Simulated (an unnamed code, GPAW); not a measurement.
# Second-order optical response of CdClF (model structure)

How strongly does CdClF (model structure) double the frequency of light? The cell was made here by substitution or stacking, whether or not such a phase is known. The cell is first relaxed with the unnamed code.

Main program and level: GPAW 26.7.0; DFT, revPBE, plane-wave PAW (GPAW data sets), scalar-relativistic, independent-particle second-harmonic generation.

**1. The starting structure**

The cell holds 3 atoms: 1 Cd, 1 Cl and 1 F. Its edges and angles: a = 3.603 Å, b = 3.603 Å, c = 28.881 Å, α = 90.0°, β = 90.0°, γ = 90.0°. The Cl of the upper face replaced by F in a single layer of CdCl2. Vacuum lies along c. The height across the vacuum is the one that the program set for its solve, not the one typed.

**2. Relaxation**

Spectra hang on bond lengths, so the cell is first brought to its minimum.

This step: DFT, revPBE, plane-wave PAW, default files, scalar-relativistic, relaxation (unnamed code).

The input, input.yaml:

```yaml
crystal:
  lattice:
    - [3.60258843, 0.0, 0.0]
    - [0.0, 3.60258843, 0.0]
    - [0.0, 0.0, 18.87485745]
  atoms:
    - { symbol: Cd, position: [0.0, 0.0, 0.5] }
    - { symbol: Cl, position: [0.5, 0.0, 0.43270721] }
    - { symbol: F, position: [0.0, 0.5, 0.56729279] }
  periodic: [true, true, false]
kpoints:
  mp_grid: { grid: [6, 6, 1] }
scf:
  occupations: { method: fermi_dirac, width: 0.05 }
hamiltonian:
  xc: revpbe
output:
  forces: true
  stress: true
relax:
  f_tol: 0.02
  max_steps: 50
  cell: {}
```

Started as:

```sh
$ dft run input.yaml --threads 1 --pin off --max-ram 4096MiB --backend cpu --events-out ev --progress --plain --runs-dir out
```

Numbers of over 12 decimals in the logs are rounded to 6 here.

Output:

```text
[...]
F+E_penalty+E_count = -10154.33155687 eV   max|allowed force component| = 5.563e-3 eV/Å   (the final SCF, on the basis selected at the relaxed cell)
  cell:  # Å, volume = 472.3695 Å³
    - [4.211946, 0.0, 0.0]
    - [0.0, 3.883232, 0.0]
    - [0.0, 0.0, 28.880567]
  atoms:
    - { symbol: Cd, position: [0.0, 0.0, 0.331300] }
    - { symbol: Cl, position: [0.5, 0.0, 0.283247] }
    - { symbol: F, position: [0.0, 0.5, 0.365776] }
[key lines of the parts left out:]
SCF converged after 6 iterations
Free energy (F): -10154.331557 eV
Fermi energy:    -5.958433 eV
P = ½ c Tr σ = -0.0046 N/m
```

Elapsed: 2.2 min, on 1 thread of Arm Neoverse V1, shared host; peak memory 0.56 GiB.

With the open boundary the program solves in a cell lengthened to 28.9 Å along the normal; volumes below are of that cell.

The steps of the relaxation:

```
step  energy less that of the first step (eV)  largest force component (eV/Å)  volume (Å³)
   1                                   0.0000                          4.4262       374.83
   2                                  -0.8624                          1.1931       401.52
   3                                  -0.9747                          0.3301       418.99
   4                                  -0.9973                          0.0035       434.06
   5                                  -0.9982                          0.0369       438.78
   6                                  -0.9984                          0.0097       439.78
  7*                                  -1.0468                          0.0100       439.78
   8                                  -1.0591                          0.0162       453.21
   9                                  -1.0610                          0.0128       469.51
 10*                                  -1.0703                          0.0134       469.51
  11                                  -1.0700                          0.0056       472.37
 12*                                  -1.0706                          0.0056       472.37
```

Relaxation steps marked * repeat the geometry before them on a plane-wave basis chosen anew for their cell, so energy and pressure can jump there.

Forces are held to the 4 operations that the run works with; a distortion that breaks them can't arise in this run.

```
cell as run  before  after   change
      a (Å)   3.603  4.212  +16.9 %
      b (Å)   3.603  3.883   +7.8 %
```

The atoms that moved most (Å, along periodic axes as changes of fractional coordinates times the final cell, across vacuum about the mean position):

```
atom     dx     dy      dz  length
  F3  0.000  0.000  -0.144   0.144
 Cd1  0.000  0.000   0.131   0.131
 Cl2  0.000  0.000   0.013   0.013
```

Final coordinates:

```cif
data_structure
_symmetry_space_group_name_H-M 'P 1'
_symmetry_Int_Tables_number 1
_cell_length_a 4.2119
_cell_length_b 3.8832
_cell_length_c 28.8806
_cell_angle_alpha 90.000
_cell_angle_beta 90.000
_cell_angle_gamma 90.000
_cell_volume 472.37
loop_
_atom_site_label
_atom_site_type_symbol
_atom_site_fract_x
_atom_site_fract_y
_atom_site_fract_z
_atom_site_occupancy
Cd1 Cd 0.00000 0.00000 0.33130 1
Cl2 Cl 0.50000 0.00000 0.28325 1
F3 F 0.00000 0.50000 0.36578 1
```

The relaxation ends with a largest force component of 0.0056 eV/Å.

**3. Ground state**

The self-consistent density comes first; it also tells whether there is a gap, which decides the occupations and the need for a Drude term.

This step: DFT, revPBE, plane-wave PAW (GPAW data sets), scalar-relativistic, ground state (GPAW 26.7.0).

The cell differs from the one that the last finished run ended in (c 28.881 → 18.875 Å).

The input, gs.py:

```python
from ase import Atoms
from ase.dft.bandgap import bandgap
from gpaw import GPAW, PW, FermiDirac

atoms = Atoms(['Cd', 'Cl', 'F'],
              cell=[[4.211946322900, 0.000000000000, 0.000000000000],
                    [0.000000000000, 3.883231615500, 0.000000000000],
                    [0.000000000000, 0.000000000000, 18.874857450000]],
              scaled_positions=[[0.000000000000, 0.000000000000, 0.510386034800],
                                [0.500000000000, 0.000000000000, 0.436860714400],
                                [0.000000000000, 0.500000000000, 0.563139285600]],
              pbc=[True, True, False])
atoms.calc = GPAW(mode=PW(400), xc='revPBE', kpts={'size': (5, 6, 1), 'gamma': True},
                  occupations=FermiDirac(0.05), maxiter=150, txt='gs.txt')
print('energy (eV)', atoms.get_potential_energy())
print('Fermi level (eV)', atoms.calc.get_fermi_level())
print('valence electrons', atoms.calc.get_number_of_electrons())
print('gap (eV)', bandgap(atoms.calc, output=None)[0])
print('direct gap (eV)', bandgap(atoms.calc, direct=True, output=None)[0])
atoms.calc.write('gs.gpw')
```

Started as:

```sh
$ OMP_NUM_THREADS=1 python gs.py
```

Output:

```text
__  _  _
 | _ |_)|_||  |
 |__||  | ||/\| - 26.7.0

Versions:
  Python: 3.12.14
  ASE:    3.29.0
  Numpy:  2.5.5
  Scipy:  1.18.1
  Libxc:  7.0.0

Input parameters:
  mode=PW(ecut=400.0),
  kpts=MonkhorstPack(size=(5, 6, 1), gamma=True),
  maxiter=150,
  occupations=Occupations(name='fermi-dirac', width=0.05, fixmagmom=False),
  xc=XC(name='revPBE')

Diagonalizing LCAO Hamiltonian
Converting LCAO to pw mode
[...]
|         15 |         1.413 |     0.000 |
|         16 |         1.784 |     0.000 |

Gap: 3.230 eV
Transition (v -> c):
  (s=0, k=8, n=12, [0.40, 0.00, 0.00]) -> (s=0, k=0, n=13, [0.00, 0.00, 0.00])
Direct/indirect transitions are different
Direct gap: 3.293 eV
Transition at: (s=0, k=0, n=12, [0.00, 0.00, 0.00])
vacuum-level: 1.791  # V

--- standard output ---
energy (eV) -7.233452
Fermi level (eV) -4.377150
valence electrons 26.0
gap (eV) 3.229942
direct gap (eV) 3.292907
[key lines of the parts left out:]
Converged in 10 steps
Free energy:      -7.233452
dipole moment: (-26.337268, -27.128831, 0.025307)  # |e|*Ang
```

Numbers from this step:

```
energy                 : -7.233 eV
Fermi energy           : -4.377 eV
gap on the k-mesh      : 3.230 eV
direct gap on the mesh : 3.293 eV
electrons              : 26
```

There is a gap, 3.23 eV on this mesh (points off the mesh can give less).

**4. Momentum matrix elements**

Second-order sums need momentum matrix elements between all pairs of bands on a mesh that isn't folded by the point group.

This step: DFT, revPBE, plane-wave PAW (GPAW data sets), scalar-relativistic, bands at fixed density, momentum matrix elements (GPAW 26.7.0).

The input, nlo.py:

```python
from ase.dft.bandgap import bandgap
from gpaw import GPAW, FermiDirac
from gpaw.nlopt.matrixel import make_nlodata

calc = GPAW('gs.gpw').fixed_density(kpts={'size': (18, 18, 1), 'gamma': True}, nbands=32, convergence={'bands': 26},
                                    occupations=FermiDirac(0.001), symmetry={'point_group': False, 'time_reversal': True}, txt='nlo.txt')
print('gap (eV)', bandgap(calc, output=None)[0])
print('direct gap (eV)', bandgap(calc, direct=True, output=None)[0])
print('top band over the Fermi level (eV)', min(calc.get_eigenvalues(kpt=k)[25] for k in range(len(calc.get_ibz_k_points()))) - calc.get_fermi_level())
calc.write('nlo.gpw', mode='all')
make_nlodata('nlo.gpw', ni=1, nf=26).write('mml.npz')
```

Started as:

```sh
$ OMP_NUM_THREADS=1 python nlo.py
```

Output:

```text
Diagonalizing LCAO Hamiltonian
Converting LCAO to pw mode
convergence criteria:
- Maximum integral of absolute [eigenst]ate change: 4e-08 eV^2 / valence electron
maximum number of iterations: 150

SCF iterations
|iter     |      energy | eigst |  dens |
|iter:   1||             | +2.53 |       |
|iter:   2||             | +1.25 |       |
|iter:   3||             | +0.29 |       |
[...]
|iter:   9||             | -6.14 |       |
|iter:  10||             | -6.90 |       |
|iter:  11||             | -7.44c|       |
SCF steps: 11
  __  _  _
 | _ |_)|_||  |
[...]
Versions:
  Python: 3.12.14
  ASE:    3.29.0
  Numpy:  2.5.5
  Scipy:  1.18.1
  Libxc:  7.0.0

Input parameters:
  mode=PW(ecut=400.0),
  convergence={'bands': 26},
  gpts=array([20, 18, 90]),
  kpts=MonkhorstPack(size=(18, 18, 1), gamma=True),
  maxiter=150,
  nbands=32,
  occupations=Occupations(name='fermi-dirac', width=0.001, fixmagmom=False),
  parallel={},
  symmetry=Symmetry(point_group=False),
  xc=XC(name='revPBE')

--- standard output ---
gap (eV) 3.222872
direct gap (eV) 3.292907
top band over the Fermi level (eV) 9.774271
Calculating momentum matrix elements for spin channel 0.
```

**5. Second-harmonic generation**

χ(2) couples two photons to one and vanishes in a crystal with a centre of inversion.

This step: DFT, revPBE, plane-wave PAW (GPAW data sets), scalar-relativistic, independent-particle second-harmonic generation (GPAW 26.7.0).

The input, shg.py:

```python
import numpy as np
from gpaw.mpi import world
from gpaw.nlopt.basic import NLOData
from gpaw.nlopt.shg import get_shg

nlodata = NLOData.load('mml.npz', comm=world)
w = np.linspace(0.05, 6, 121)
for pol in ['xxz', 'yyz', 'zxx', 'zyy']:
    x = get_shg(nlodata, freqs=w, eta=0.1, pol=pol, eshift=0, gauge='lg', out_name=f'shg_{pol}.npy')
    np.savetxt(f'shg_{pol}.txt', np.c_[w, x[1].real * 1e12, x[1].imag * 1e12], fmt='%.5g', header='eV, Re and Im chi(2) in pm/V')
```

Started as:

```sh
$ OMP_NUM_THREADS=1 python shg.py
```

Output:

```text

--- standard output ---
Calculating SHG spectrum (in 1 cores).
Calculation in the lg gauge for element xxz.

Calculating SHG spectrum (in 1 cores).
Calculation in the lg gauge for element yyz.

Calculating SHG spectrum (in 1 cores).
Calculation in the lg gauge for element zxx.

Calculating SHG spectrum (in 1 cores).
Calculation in the lg gauge for element zyy.
```

Numbers from this step:

| Quantity | Value |
| --- | --- |
| largest chi(2) component at low energy | 7.648 nm pm/V |
| largest chi(2) at a resonance | 91.26 nm pm/V |

|χ(2)(−2ω;ω,ω)| against pump photon energy; values in nm pm/V:

```
pump photon energy (eV)   xxz    yyz   zxx    zyy
                   0.25  7.76  0.897  6.68  0.836
                   0.50  8.12  0.943  7.06  0.811
                   0.75  8.78   1.03  7.77  0.758
                   1.00  9.90   1.17  8.94  0.648
                   1.25  11.7   1.40  10.9  0.428
                   1.50  15.1   1.90  14.5  0.541
                   1.75  22.5   1.75  22.3   2.89
                   2.00  36.2   1.11  39.9   10.3
                   2.25  33.0   6.09  39.5   11.5
                   2.50  39.2   14.6  37.3   10.8
                   2.75  45.6   15.9  40.4   10.8
                   3.00  45.1   19.0  40.0   8.37
                   3.25  51.6   22.4  40.7   6.03
                   3.50  39.6   18.9  45.2   2.97
                   3.75  21.7   17.9  58.2  0.821
                   4.00  13.9   18.3  80.3  0.592
                   4.25  22.3   15.0  77.0   1.13
                   4.50  17.7   12.5  53.0   2.95
                   4.75  9.24   12.5  46.2   6.12
                   5.00  19.3   5.64  39.6   10.1
                   5.25  24.9   4.10  68.2   9.68
                   5.50  14.7   3.54  52.2   5.69
                   5.75  8.71   4.54  29.2   5.78
                   6.00  6.40   6.58  13.1   4.37
```

**6. Shift current**

Without inversion, absorption moves charge within the cell, which gives a direct current under uniform light.

This step: DFT, revPBE, plane-wave PAW (GPAW data sets), scalar-relativistic, independent-particle shift current (GPAW 26.7.0).

The input, shift.py:

```python
import numpy as np
from gpaw.mpi import world
from gpaw.nlopt.basic import NLOData
from gpaw.nlopt.shift import get_shift

nlodata = NLOData.load('mml.npz', comm=world)
w = np.linspace(0.0, 8, 121)
for pol in ['xxz', 'yyz', 'zxx', 'zyy']:
    x = get_shift(nlodata, freqs=w, eta=0.1, pol=pol, eshift=0, Etol=0.01, out_name=f'shift_{pol}.npy')
    np.savetxt(f'shift_{pol}.txt', np.c_[w, x[1].real * 1e6], fmt='%.5g', header='eV, sigma in uA/V^2')
```

Started as:

```sh
$ OMP_NUM_THREADS=1 python shift.py
```

Output:

```text

--- standard output ---
Calculating shift current (in 1 cores).
Calculation for element xxz.

Calculating shift current (in 1 cores).
Calculation for element yyz.

Calculating shift current (in 1 cores).
Calculation for element zxx.

Calculating shift current (in 1 cores).
Calculation for element zyy.
```

Read-outs, printed or worked out from the files:

* largest shift conductivity in size: 18.20 nm uA/V²

Table of shift-current conductivity by photon energy; values in nm uA/V²:

```
photon energy (eV)     xxz       yyz      zxx      zyy
               0.0       0         0        0        0
               0.5  0.0120  -0.00145  0.00293   2.9e-4
               1.0  0.0258  -0.00299  0.00632   6.9e-4
               1.5  0.0444  -0.00472   0.0109  0.00141
               2.0  0.0733  -0.00684   0.0178  0.00300
               2.5   0.128   -0.0100   0.0304  0.00761
               3.0   0.266   -0.0212   0.0593   0.0319
               3.5   0.932    -0.142    0.176    0.353
               4.0    18.2     0.540     2.10    0.388
               4.5    3.96   -0.0179     1.94    0.185
               5.0    2.78    -0.853     1.54   -0.130
               5.5    4.13    -0.612     2.10   -0.619
               6.0    3.24     -1.04     1.37   -0.979
               6.5    2.54    -0.983    0.742   -0.593
               7.0    1.50    -0.582     1.42  -0.0833
               7.5    1.60    -0.906     1.12    0.438
               8.0    2.63     -1.49    0.960   0.0768
```

**7. Scissors in SHG of 1 eV**

A scissors shift moves all empty bands up rigidly, as a cheap stand-in for the quasiparticle correction.

This step: DFT, revPBE, plane-wave PAW (GPAW data sets), scalar-relativistic, independent-particle second-harmonic generation (GPAW 26.7.0).

The input, shg.py:

```python
import numpy as np
from gpaw.mpi import world
from gpaw.nlopt.basic import NLOData
from gpaw.nlopt.shg import get_shg

nlodata = NLOData.load('mml.npz', comm=world)
w = np.linspace(0.05, 6, 121)
for pol in ['xxz', 'yyz']:
    x = get_shg(nlodata, freqs=w, eta=0.1, pol=pol, eshift=1, gauge='lg', out_name=f'shg_{pol}.npy')
    np.savetxt(f'shg_{pol}.txt', np.c_[w, x[1].real * 1e12, x[1].imag * 1e12], fmt='%.5g', header='eV, Re and Im chi(2) in pm/V')
```

Started as:

```sh
$ OMP_NUM_THREADS=1 python shg.py
```

Output:

```text

--- standard output ---
Calculating SHG spectrum (in 1 cores).
Calculation in the lg gauge for element xxz.

Calculating SHG spectrum (in 1 cores).
Calculation in the lg gauge for element yyz.
```

Numbers from this step:

| Property | Result |
| --- | --- |
| largest chi(2) component at low energy | 5.115 nm pm/V |
| largest chi(2) at a resonance | 38.16 nm pm/V |

Table of |χ(2)(−2ω;ω,ω)| by pump photon energy; values in nm pm/V:

```
pump photon energy (eV)   xxz    yyz
                    0.2  5.15  0.538
                    0.4  5.25  0.551
                    0.6  5.42  0.573
                    0.8  5.68  0.606
                    1.0  6.05  0.653
                    1.2  6.56  0.717
                    1.4  7.27  0.805
                    1.6  8.27  0.930
                    1.8  9.75   1.12
                    2.0  12.1   1.49
                    2.2  16.4   1.72
                    2.4  25.8  0.321
                    2.6  28.3   2.09
                    2.8  26.8   5.23
                    3.0  31.6   10.4
                    3.2  36.7   11.5
                    3.4  36.1   12.0
                    3.6  35.1   15.0
                    3.8  38.1   14.3
                    4.0  28.8   13.4
                    4.2  21.0   13.5
                    4.4  15.4   15.5
                    4.6  13.0   15.7
                    4.8  10.9   11.0
                    5.0  11.4   7.34
                    5.2  12.8   3.18
                    5.4  22.2   6.11
                    5.6  18.2   5.98
                    5.8  18.2   4.33
                    6.0  1.80   2.45
```

The low-energy χ(2) xxz goes from 7.65 to 5.11 nm pm/V.

**8. Summary of results**

```yaml
largest_chi_2_component_at_low_energy_second_harmonic_generation_xxz: 7.65 nm pm/V
largest_shift_conductivity_in_size_shift_current: 18.2 nm uA/V²
largest_chi_2_component_at_low_energy_scissors_in_shg_of_1_ev_xxz: 5.11 nm pm/V
```

χ(2) at low energy, read on the largest component that both runs hold, moves in “scissors in SHG of 1 eV” (-33 %). The largest component at low energy is 7.65 nm pm/V; the highest resonance of the components run reaches 91 nm pm/V on the program's fine grid, a height that hangs on mesh and broadening. Heights and fine structure depend on the k-mesh and the broadening typed. These are independent-particle sums without local fields or excitons; the scissors shift is typed, and χ(2) falls as the gap grows. The scripts print values over the cell's volume; the tables give them times the cell height, 1.89 nm.

[Machine, clock and banner lines and Python warnings are left out of the logs.]

[Logs are printed without paths, hosts, clocks, repeated set-up lines and the standing remarks that a program may print on its own settings, such as how far it seeks lower states.]

[Hosts, paths, dates, database ids (printed as entryN), source tags and the programs' standing remarks are cut or masked in the printed files.]
